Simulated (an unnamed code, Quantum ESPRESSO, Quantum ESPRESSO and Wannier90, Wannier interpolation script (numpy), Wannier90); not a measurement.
**NaTiO2: anomalous Hall and Nernst conductivities from Wannier functions**

Wanted: a Wannier model of NaTiO2 with spin–orbit coupling, checked against the run, and its Hall response.

Main program and level: Quantum ESPRESSO and Wannier90; PBE with U = 3 eV on Ti, plane waves, spinors with spin–orbit coupling; Wannier interpolation.

Most raw output is cut from this account.

## 1. The structure

It takes space group R-3m (No. 166, trigonal). The conventional cell has a = 3.013 Å, b = 3.013 Å, c = 16.197 Å, α = 90.00°, β = 90.00°, γ = 120.00°. Na has 6 O at 2.35 Å nearest. Ti has 6 O at 2.07 Å nearest. Nearest to O lie 3 Ti at 2.07 Å and 3 Na at 2.35 Å. Farther neighbours and most contacts between anions are not listed.

The cell is taken from the Materials Project. The cell comes from a database of computed structures and need not be a phase that has been made.

## 2. Self-consistent run

Without spin–orbit coupling the anomalous Hall conductivity of a collinear magnet vanishes, so the run uses two-component states. It also sets the energy scale for the windows of the Wannier step. With the coupling on, the direction of the moments lowers the symmetry and decides which components may be finite.

Starting order: parallel moments, majority spin along (0.00, 0.00, 1.00).

Input file scf.in:

```
&control
  calculation = 'scf', prefix = 'w', outdir = './tmp', pseudo_dir = './pseudo'
/
&system
  ibrav = 0, nat = 4, ntyp = 3
  ecutwfc = 66
  occupations = 'smearing', smearing = 'fd', degauss = 0.003675
  nbnd = 47
  noncolin = .true., lspinorb = .true.
  starting_magnetization(2) = 0.125, angle1(2) = 0.0000, angle2(2) = 0.0000
/
&electrons
  conv_thr = 1e-09, mixing_beta = 0.4, mixing_mode = 'plain', electron_maxstep = 100
/
CELL_PARAMETERS angstrom
 1.50659145 0.86983098 5.39904549
 -1.50659145 0.86983098 5.39904549
 0.00000000 -1.73966196 5.39904549
ATOMIC_SPECIES
 Na 1.0 Na.upf
 Ti 1.0 Ti.upf
 O 1.0 O.upf
ATOMIC_POSITIONS crystal
 Na 0.00000000 0.00000000 0.00000000
 Ti 0.50000000 0.50000000 0.50000000
 O 0.76380361 0.76380361 0.76380361
 O 0.23619639 0.23619639 0.23619639
K_POINTS automatic
 7 7 7 0 0 0
HUBBARD ortho-atomic
 U Ti-3d 3.0
```

Command:

```sh
$ OMP_NUM_THREADS=1 mpirun -n 4 pw.x -nk 4 -in scf.in > scf.out
```

Wall time 3.9 min (4 MPI ranks of Arm Neoverse V1, shared host); 15 min of CPU time.

This step gave:

* Fermi energy: 11.49 eV
* magnetization: 0, 0, 1 μB
* absolute magnetization: 1.09 μB

Spin moment in the sphere by atom:

| atom | x (μB) | y (μB) | z (μB) | size |
| --- | --- | --- | --- | --- |
| Na1 | 0.000 | 0.000 | 0.001 | 0.001 |
| Ti2 | 0.000 | 0.000 | 0.703 | 0.703 |
| O3 | 0.000 | 0.000 | -0.015 | 0.015 |
| O4 | 0.000 | 0.000 | -0.015 | 0.015 |

The run ends ferromagnetic, in the typed pattern.

## 3. States along a path

A path that lies mostly off the mesh serves as the test of the interpolation.

Input file bands.in:

```
&control
  calculation = 'bands', prefix = 'w', outdir = './tmp', pseudo_dir = './pseudo', verbosity = 'low'
/
&system
  ibrav = 0, nat = 4, ntyp = 3
  ecutwfc = 66
  occupations = 'smearing', smearing = 'fd', degauss = 0.003675
  nbnd = 47
  noncolin = .true., lspinorb = .true.
  starting_magnetization(2) = 0.125, angle1(2) = 0.0000, angle2(2) = 0.0000
/
&electrons
  conv_thr = 1e-09, mixing_beta = 0.4, mixing_mode = 'plain', electron_maxstep = 100, diago_full_acc = .true.
/
CELL_PARAMETERS angstrom
 1.50659145 0.86983098 5.39904549
 -1.50659145 0.86983098 5.39904549
 0.00000000 -1.73966196 5.39904549
ATOMIC_SPECIES
 Na 1.0 Na.upf
 Ti 1.0 Ti.upf
 O 1.0 O.upf
ATOMIC_POSITIONS crystal
 Na 0.00000000 0.00000000 0.00000000
 Ti 0.50000000 0.50000000 0.50000000
 O 0.76380361 0.76380361 0.76380361
 O 0.23619639 0.23619639 0.23619639
K_POINTS crystal_b
6
 0.00000000 0.00000000 0.00000000 10
 0.50000000 0.50000000 0.50000000 10
 0.81602941 0.18397059 0.50000000 10
 0.50000000 -0.18397059 0.18397059 10
 0.50000000 -0.00000000 -0.00000000 10
 0.00000000 0.00000000 0.00000000 10
HUBBARD ortho-atomic
 U Ti-3d 3.0
```

Command:

```sh
$ OMP_NUM_THREADS=1 mpirun -n 4 pw.x -nk 4 -in bands.in > bands.out
```

The job ended after 98 s (4 MPI ranks).

## 4. States on the Wannier mesh

This interface needs every point of a uniform mesh, without symmetry, and many empty states for the outer window.

Input file nscf.in:

```
&control
  calculation = 'nscf', prefix = 'w', outdir = './tmp', pseudo_dir = './pseudo', verbosity = 'low'
/
&system
  ibrav = 0, nat = 4, ntyp = 3
  ecutwfc = 66
  occupations = 'smearing', smearing = 'fd', degauss = 0.003675
  nbnd = 60
  noncolin = .true., lspinorb = .true.
  starting_magnetization(2) = 0.125, angle1(2) = 0.0000, angle2(2) = 0.0000
  nosym = .true., noinv = .true.
/
&electrons
  conv_thr = 1e-09, mixing_beta = 0.4, mixing_mode = 'plain', electron_maxstep = 100, diago_full_acc = .true.
/
CELL_PARAMETERS angstrom
 1.50659145 0.86983098 5.39904549
 -1.50659145 0.86983098 5.39904549
 0.00000000 -1.73966196 5.39904549
ATOMIC_SPECIES
 Na 1.0 Na.upf
 Ti 1.0 Ti.upf
 O 1.0 O.upf
ATOMIC_POSITIONS crystal
 Na 0.00000000 0.00000000 0.00000000
 Ti 0.50000000 0.50000000 0.50000000
 O 0.76380361 0.76380361 0.76380361
 O 0.23619639 0.23619639 0.23619639
K_POINTS crystal
64
 0.0000000000 0.0000000000 0.0000000000 0.01562500
 0.0000000000 0.0000000000 0.2500000000 0.01562500
 0.0000000000 0.0000000000 0.5000000000 0.01562500
 ... (the rest of the uniform mesh)
HUBBARD ortho-atomic
 U Ti-3d 3.0
```

Command:

```sh
$ OMP_NUM_THREADS=1 mpirun -n 4 pw.x -nk 4 -in nscf.in > nscf.out
```

Run time: 2.7 min. Hardware: 4 MPI ranks.

## 5. Overlaps, projections and spin matrices

Overlaps between neighbouring points give spreads and the position operator; the spin matrices serve the spin current.

Input file pw2wan.in:

```
&inputpp
  outdir = './tmp', prefix = 'w', seedname = 'w'
  write_mmn = .true., write_amn = .true., write_spn = .true., spn_formatted = .true.
/
```

Command:

```sh
$ OMP_NUM_THREADS=1 mpirun -n 4 pw2wannier90.x -in pw2wan.in > pw2wannier90.out
```

Elapsed: 31 s, on 4 MPI ranks; 2.1 min of CPU time.

## 6. Wannier90

The subspace is chosen for smoothness across the zone with the frozen states kept; with no localisation steps the functions are the projections of the trial orbitals on that subspace.

Input file w.win:

```
num_wann = 28
num_bands = 44
exclude_bands = 1-16
dis_win_max = 28.26
dis_froz_max = 13.49
dis_num_iter = 40
dis_conv_tol = 1e-7
dis_mix_ratio = 0.8
num_iter = 0
conv_tol = 1e-6
conv_window = 4
num_print_cycles = 50
guiding_centres = true
spinors = true
spn_formatted = true
write_u_matrices = true
begin projections
f=0.500000,0.500000,0.500000:s;d
f=0.763804,0.763804,0.763804:s;p
f=0.236196,0.236196,0.236196:s;p
end projections
begin unit_cell_cart
ang
 1.50659145 0.86983098 5.39904549
 -1.50659145 0.86983098 5.39904549
 0.00000000 -1.73966196 5.39904549
end unit_cell_cart
begin atoms_frac
Na 0.00000000 0.00000000 0.00000000
Ti 0.50000000 0.50000000 0.50000000
O 0.76380361 0.76380361 0.76380361
O 0.23619639 0.23619639 0.23619639
end atoms_frac
mp_grid = 4 4 4
begin kpoints
 0.0000000000 0.0000000000 0.0000000000
 0.0000000000 0.0000000000 0.2500000000
 0.0000000000 0.0000000000 0.5000000000
 ... (the rest of the uniform mesh)
end kpoints
```

Command:

```sh
$ OMP_NUM_THREADS=1 mpirun -n 4 wannier90.x w > wannier90.out
```

Wannier90's subspace iteration was stopped at its cap, which is common practice; the check of the interpolation is the first test of the model.

Numbers from this step:

- gauge-invariant spread: 18.61 Å²
- diagonal spread: 0.003435 Å²
- off-diagonal spread: 4.604 Å²
- total spread: 23.22 Å²

## 7. Check of the interpolation

Before any sum the model is held against the path.

Input file w.win:

```
(the same file with)
geninterp = true
```

Command:

```sh
$ OMP_NUM_THREADS=1 postw90.x w > geninterp.out
```

Wannier model against the run's bands. The electronic bands at the labelled points (eV, zero at the Fermi level; # counts the bands kept):

| point | #8 | #9 | #10 | #11 | #12 | #13 | #14 | #15 |
| --- | --- | --- | --- | --- | --- | --- | --- | --- |
| Γ | -3.30 | -3.30 | -3.27 | -0.49 | -0.46 | 1.34 | 2.24 | 2.25 |
| halfway | -3.33 | -3.33 | -3.31 | -0.48 | -0.45 | 1.40 | 2.23 | 2.24 |
| T | -3.37 | -3.37 | -3.34 | -0.48 | -0.45 | 1.40 | 2.23 | 2.24 |
| halfway | -4.24 | -3.79 | -3.78 | -0.16 | 0.12 | 1.59 | 2.01 | 2.15 |
| H2 | -4.78 | -4.57 | -4.52 | 0.53 | 0.61 | 1.29 | 2.14 | 2.95 |
| halfway | -4.81 | -4.61 | -4.57 | 0.54 | 0.64 | 1.27 | 2.16 | 2.99 |
| H0 | -4.78 | -4.56 | -4.52 | 0.52 | 0.62 | 1.29 | 2.14 | 2.94 |
| halfway | -4.75 | -4.58 | -4.54 | 0.06 | 0.84 | 1.54 | 1.82 | 3.02 |
| L | -4.50 | -4.11 | -4.10 | -0.56 | 0.95 | 1.24 | 1.81 | 3.21 |
| halfway | -3.83 | -3.68 | -3.67 | -0.44 | 0.37 | 1.56 | 1.70 | 2.80 |
| Γ | -3.30 | -3.30 | -3.27 | -0.49 | -0.46 | 1.34 | 2.24 | 2.25 |

The same for DFT:

| point | #8 | #9 | #10 | #11 | #12 | #13 | #14 | #15 |
| --- | --- | --- | --- | --- | --- | --- | --- | --- |
| Γ | -3.30 | -3.30 | -3.27 | -0.49 | -0.46 | 1.34 | 2.15 | 2.22 |
| T | -3.37 | -3.37 | -3.34 | -0.48 | -0.45 | 1.40 | 2.23 | 2.24 |
| H2 | -4.78 | -4.54 | -4.50 | 0.53 | 0.63 | 1.28 | 2.14 | 2.73 |
| H0 | -4.78 | -4.54 | -4.50 | 0.53 | 0.63 | 1.28 | 2.14 | 2.73 |
| L | -4.50 | -4.11 | -4.10 | -0.56 | 0.95 | 1.24 | 1.81 | 3.15 |
| Γ | -3.30 | -3.30 | -3.27 | -0.49 | -0.46 | 1.34 | 2.15 | 2.22 |

This step gave:

- miss along the path near the Fermi energy, r.m.s.: 0.0063 eV
- miss along the path near the Fermi energy, largest: 0.0178 eV

## 8. Hall conductivity by postw90

postw90 sums the same curvature point by point at zero temperature, here on a coarse mesh as a check of size and sign.

Input file w.win:

```
(the same file with)
berry = true
berry_task = ahc
berry_kmesh = 20 20 20
berry_curv_adpt_kmesh = 5
berry_curv_adpt_kmesh_thresh = 100
fermi_energy_min = 10.4862
fermi_energy_max = 12.4862
fermi_energy_step = 0.1
```

Command:

```sh
$ OMP_NUM_THREADS=1 mpirun -n 4 postw90.x w > ahc.out
```

T = 0 K, mesh [20, 20, 20]. Anomalous Hall conductivity, xy against shift of the Fermi energy, zero at the Fermi energy typed for the model:

| shift of the Fermi energy (eV) | anomalous Hall conductivity, xy (S/cm) |
| --- | --- |
| -1.000 | 0 |
| -0.900 | 0 |
| -0.800 | 0 |
| -0.700 | 0 |
| -0.600 | 0.1 |
| -0.500 | 0.1 |
| -0.400 | -174 |
| -0.300 | -76.7 |
| -0.200 | -68.7 |
| -0.100 | -41.2 |
| 0.000 | -25.8 |
| 0.100 | -16.9 |
| 0.200 | -13.9 |
| 0.300 | -8.9 |
| 0.400 | -11.9 |
| 0.500 | -6.8 |
| 0.600 | -8.8 |
| 0.700 | 1 |
| 0.800 | 0.5 |
| 0.900 | 0 |
| 1.000 | -0.1 |

The scan is centred on the Fermi energy typed for the model. At zero temperature and on this coarse mesh it is a rough check: at zero shift it gives (0, 0, -26) S/cm, and the dense sum at 300 K, made further on, gives (0, 0, -18) at a Fermi energy moved by +95 meV.

## 9. Interpolation on dense meshes

The Berry curvature peaks sharply where spin–orbit coupling splits states near the Fermi energy, so the sum is repeated on finer meshes, and a temperature smooths the occupation step.

A script takes Wannier90's subspace and gauge as they are, with no iterations of its own, and reads the exact spin matrices. Pairs of states closer than 0.02 eV are damped in the spin and orbital sums (the key broadening serves the optics alone). Meshes are rounded to multiples of the Wannier mesh, and the results are averaged over the point group, which imposes its zeros and equalities. Vectors are given as (σ_yz, σ_zx, σ_xy). The axis is that of the majority spin, which the programs print as a positive magnetization (up less down electrons); the magnetic moment of electrons points against their spin, so papers that count along it give the other sign.

Input file berry.in:

```
seed = w
model = wannier90
reduce_mesh = true
fermi_energy = 11.48624
temperature = 300
threads = 4
electrons = 17
moments = 0.000 -0.000 0.001  -0.000 -0.000 0.703  -0.000 -0.000 -0.015  -0.000 -0.000 -0.015
meshes = 24 24 24  56 56 56  80 80 80
outer_window = -8.77 28.26
frozen_window = -8.77 13.49
broadening = 0.2
plane = -0.5 -0.5 -0.0  1 0 0  0 1 0
plane_points = 61
node_window = 0.2
node_mesh = 14
```

Command:

```sh
$ python berry.py berry.in
```

It took 47 s on 4 threads; peak memory 0.25 GiB; 2.8 min of CPU time.

Counting electrons on the dense mesh moves the Fermi energy by +95 meV from the typed one; the mesh and smearing of the self-consistent run and the miss of the model all enter. All sums of the script use the moved value.

The model follows the run's bands within 1.5 eV of the Fermi energy to 6.3 meV r.m.s. and 18 meV at worst, inside the 50 and 400 meV that were set as limits.

On the meshes from coarse to fine the Hall conductivity along the spin axis at 300 K reads -17, -18 and -18 S/cm. The value is small.

On the meshes from coarse to fine the spin Hall component z:xy at 300 K reads 9, 9 and 9 (hbar/e) S/cm. The value is small.

T = 300 K, mesh [80, 80, 80]. The anomalous Hall conductivity, xy by shift of the Fermi energy, zero at the neutral filling:

| shift of the Fermi energy (eV) | anomalous Hall conductivity, xy (S/cm) |
| --- | --- |
| -1.50 | 0 |
| -1.35 | 0 |
| -1.20 | 0 |
| -1.05 | 0 |
| -0.95 | 0 |
| -0.80 | 0 |
| -0.65 | -11.9 |
| -0.50 | -249 |
| -0.35 | -78.2 |
| -0.20 | -36.2 |
| -0.05 | -20.9 |
| 0.00 | -17.6 |
| 0.05 | -14.9 |
| 0.20 | -10.1 |
| 0.35 | -9 |
| 0.50 | -22.2 |
| 0.65 | -0.1 |
| 0.80 | 0 |
| 0.95 | 0.1 |
| 1.05 | 0.1 |
| 1.20 | 0.7 |
| 1.35 | 0.7 |
| 1.50 | 12.7 |

T = 300 K, mesh [80, 80, 80]. Table of spin Hall conductivity, z:xy by shift of the Fermi energy, zero at the neutral filling:

shift of the Fermi energy (eV), spin Hall conductivity, z:xy ((hbar/e) S/cm) and a bar from the least value:
```
    -1.50          0 ###
    -1.35          0 ###
    -1.20          0 ###
    -1.05          0 ###
    -0.95          0 ###
    -0.80          0 ###
    -0.65          5 ####
    -0.50        112 ##############################
    -0.35         38 ############
    -0.20         18 #######
    -0.05         10 #####
     0.00          9 #####
     0.05          8 ####
     0.20          5 ####
     0.35          4 ####
     0.50          6 ####
     0.65          0 ##
     0.80          0 ##
     0.95          0 ##
     1.05          0 ##
     1.20         -1 ##
     1.35         -2 ##
     1.50        -10
```

Sign(Ω) log10(1 + |Ω|/Å²), Ω along z of the filled states over k along [1.0, 0.0, 0.0] and k along [0.0, 1.0, 0.0].

Values, 12 rows by 16 columns, each cell a mean:
```
 0.000  0.000  0.000  0.000  0.000  0.000  0.000  0.000  0.000  0.000  0.004  0.002  0.004  0.000  0.000  0.000
 0.000  0.000  0.000  0.000  0.000  0.000  0.000  0.000  0.000  0.001  0.086  0.047  0.000  0.000  0.000  0.000
 0.000  0.000  0.000  0.000  0.000  0.001  0.000  0.000  0.000  0.030  0.154  0.010  0.000  0.000  0.001  0.002
 0.000  0.000  0.000  0.000  0.006  0.089  0.019  0.004  0.006  0.005  0.009  0.009  0.026  0.083  0.043  0.001
 0.000  0.000  0.000  0.001  0.029  0.144  0.014  0.001  0.000  0.000  0.000  0.004  0.113  0.060  0.005  0.000
 0.000  0.000  0.000  0.000  0.001  0.009  0.000 -0.002 -0.003  0.000  0.000  0.009  0.003  0.000  0.000  0.000
 0.000  0.000  0.000  0.003  0.009  0.000  0.000 -0.003 -0.002  0.000  0.009  0.001  0.000  0.000  0.000  0.000
 0.000  0.005  0.060  0.113  0.004  0.000  0.000  0.000  0.001  0.014  0.144  0.029  0.001  0.000  0.000  0.000
 0.001  0.043  0.083  0.026  0.009  0.009  0.005  0.006  0.004  0.019  0.089  0.006  0.000  0.000  0.000  0.000
 0.002  0.001  0.000  0.000  0.010  0.154  0.030  0.000  0.000  0.000  0.001  0.000  0.000  0.000  0.000  0.000
 0.000  0.000  0.000  0.000  0.047  0.086  0.001  0.000  0.000  0.000  0.000  0.000  0.000  0.000  0.000  0.000
 0.000  0.000  0.000  0.004  0.002  0.004  0.000  0.000  0.000  0.000  0.000  0.000  0.000  0.000  0.000  0.000
```
Columns: k along [1.0, 0.0, 0.0] from -0.5 to 0.5; rows upwards: k along [0.0, 1.0, 0.0] from -0.5 to 0.5.

Lorentzian half width 0.2 eV; sound only where both levels lie in the frozen window. The interband conductivity by photon energy:

| photon energy (eV) | Re xx = Re yy (S/cm) | Re zz (S/cm) | Re xy (S/cm) | Im xy (S/cm) |
| --- | --- | --- | --- | --- |
| 0.000 | 683 | 24 | -10 | 0 |
| 0.500 | 624 | 26 | 6 | -10 |
| 1.000 | 210 | 28 | 9 | -2 |
| 1.500 | 398 | 39 | 12 | -3 |
| 2.000 | 453 | 52 | 3 | 11 |
| 2.500 | 165 | 46 | 2 | 2 |
| 3.000 | 121 | 62 | 5 | 1 |
| 3.500 | 227 | 146 | 7 | 3 |
| 4.000 | 377 | 302 | 6 | 1 |
| 4.500 | 398 | 361 | 13 | 3 |
| 5.000 | 1060 | 970 | 21 | 12 |
| 5.500 | 2480 | 1803 | -1 | 34 |
| 6.000 | 2183 | 1172 | -12 | 18 |

## 10. Spin Hall conductivity by postw90

postw90 gives one component by its own formula, as a check of size and sign.

Input file w.win:

```
(the same file with)
berry = true
berry_task = shc
shc_method = qiao
berry_kmesh = 24 24 24
shc_alpha = 2
shc_beta = 3
shc_gamma = 1
kubo_adpt_smr = false
kubo_smr_fixed_en_width = 0.1
fermi_energy_min = 10.4862
fermi_energy_max = 12.4862
fermi_energy_step = 0.1
```

Command:

```sh
$ OMP_NUM_THREADS=1 mpirun -n 4 postw90.x w > shc.out
```

The component asked for, x:yz, has its spin off the axis of the moments.

T = 0 K, mesh [24, 24, 24]. Table of spin Hall conductivity, x:yz by shift of the Fermi energy, zero at the Fermi energy typed for the model:

| shift of the Fermi energy (eV) | spin Hall conductivity, x:yz ((hbar/e) S/cm) |
| --- | --- |
| -1.000 | 5.4 |
| -0.900 | 5.4 |
| -0.800 | 5.4 |
| -0.700 | 5 |
| -0.600 | 4.1 |
| -0.500 | 2.8 |
| -0.400 | 1.4 |
| -0.300 | 0.9 |
| -0.200 | 0.8 |
| -0.100 | 1 |
| 0.000 | 1.6 |
| 0.100 | 2.4 |
| 0.200 | 3.3 |
| 0.300 | 4.4 |
| 0.400 | 5.4 |
| 0.500 | 6.6 |
| 0.600 | 6.8 |
| 0.700 | 6.2 |
| 0.800 | 6.3 |
| 0.900 | 6.6 |
| 1.000 | 7 |

The scan is centred on the Fermi energy typed for the model. At zero temperature and on this coarse mesh it is a rough check: at zero shift it gives 1.6, and the dense sum at 300 K gave -0.3 for this component, at a Fermi energy moved by +95 meV. The two also damp close pairs of states differently (0.1 and 0.02 eV), which matters where spin–orbit splittings are that small.

## 11. Results

* state: ferromagnetic
* anomalous Hall conductivity at 300 K (yz, zx, xy): 0, 0, -18 S/cm
* anomalous Nernst conductivity at 300 K: 0, 0, -0.04 A/(m K), in doubt
* spin Hall conductivity z:xy (spin:current,field) at 300 K: 9 (hbar/e) S/cm
* Wannier functions: 28, miss along the path 6.3 meV r.m.s. near the Fermi energy

At 300 K the intrinsic Hall conductivity along the spin axis is -18 S/cm. The spin Hall conductivity z:xy is 9 (hbar/e) S/cm, a small value. Within ±1.0 eV this spin Hall component is largest in size, about 112, with the Fermi energy shifted by -0.50 eV; away from zero shift the mesh wasn't checked. In doubt: the Nernst value (not checked against a second model). A shift of the Fermi energy by ±0.1 eV moves the largest component between -24.9 and -12.8 S/cm, so doping, disorder or another functional can change it much. The curvature on the map reaches about 1.3 Å². In the results only the spin Hall component with the spin along the moments is given; where spin–orbit splittings are small, it also hangs on the damping of close pairs (0.02 eV here). Only the intrinsic part is computed; wherever there are carriers, scattering adds side-jump and skew parts of either sign. The typed magnetic state was kept; it was not shown to be the lowest, and a real sample may order otherwise. The cell comes from a database of computed structures and need not be a phase that has been made.

[Logs and program files are shortened in this print: banners, set-up blocks, solver, clock and traceback lines can be left out without a mark of their own.]

[Logs are printed without paths, hosts, clocks, repeated set-up lines and the standing remarks that a program may print on its own settings, such as how far it seeks lower states.]

[Hosts, paths, dates, database ids (printed as entryN), source tags and the programs' standing remarks are cut or masked in the printed files.]

[Where a cell is said to come from a database of computed structures, the database is the Materials Project.]

[Lattice constants of own cells that a recipe calls measured were typed without a cited source.]

[This study's Quantum ESPRESSO runs used version 7.5.]
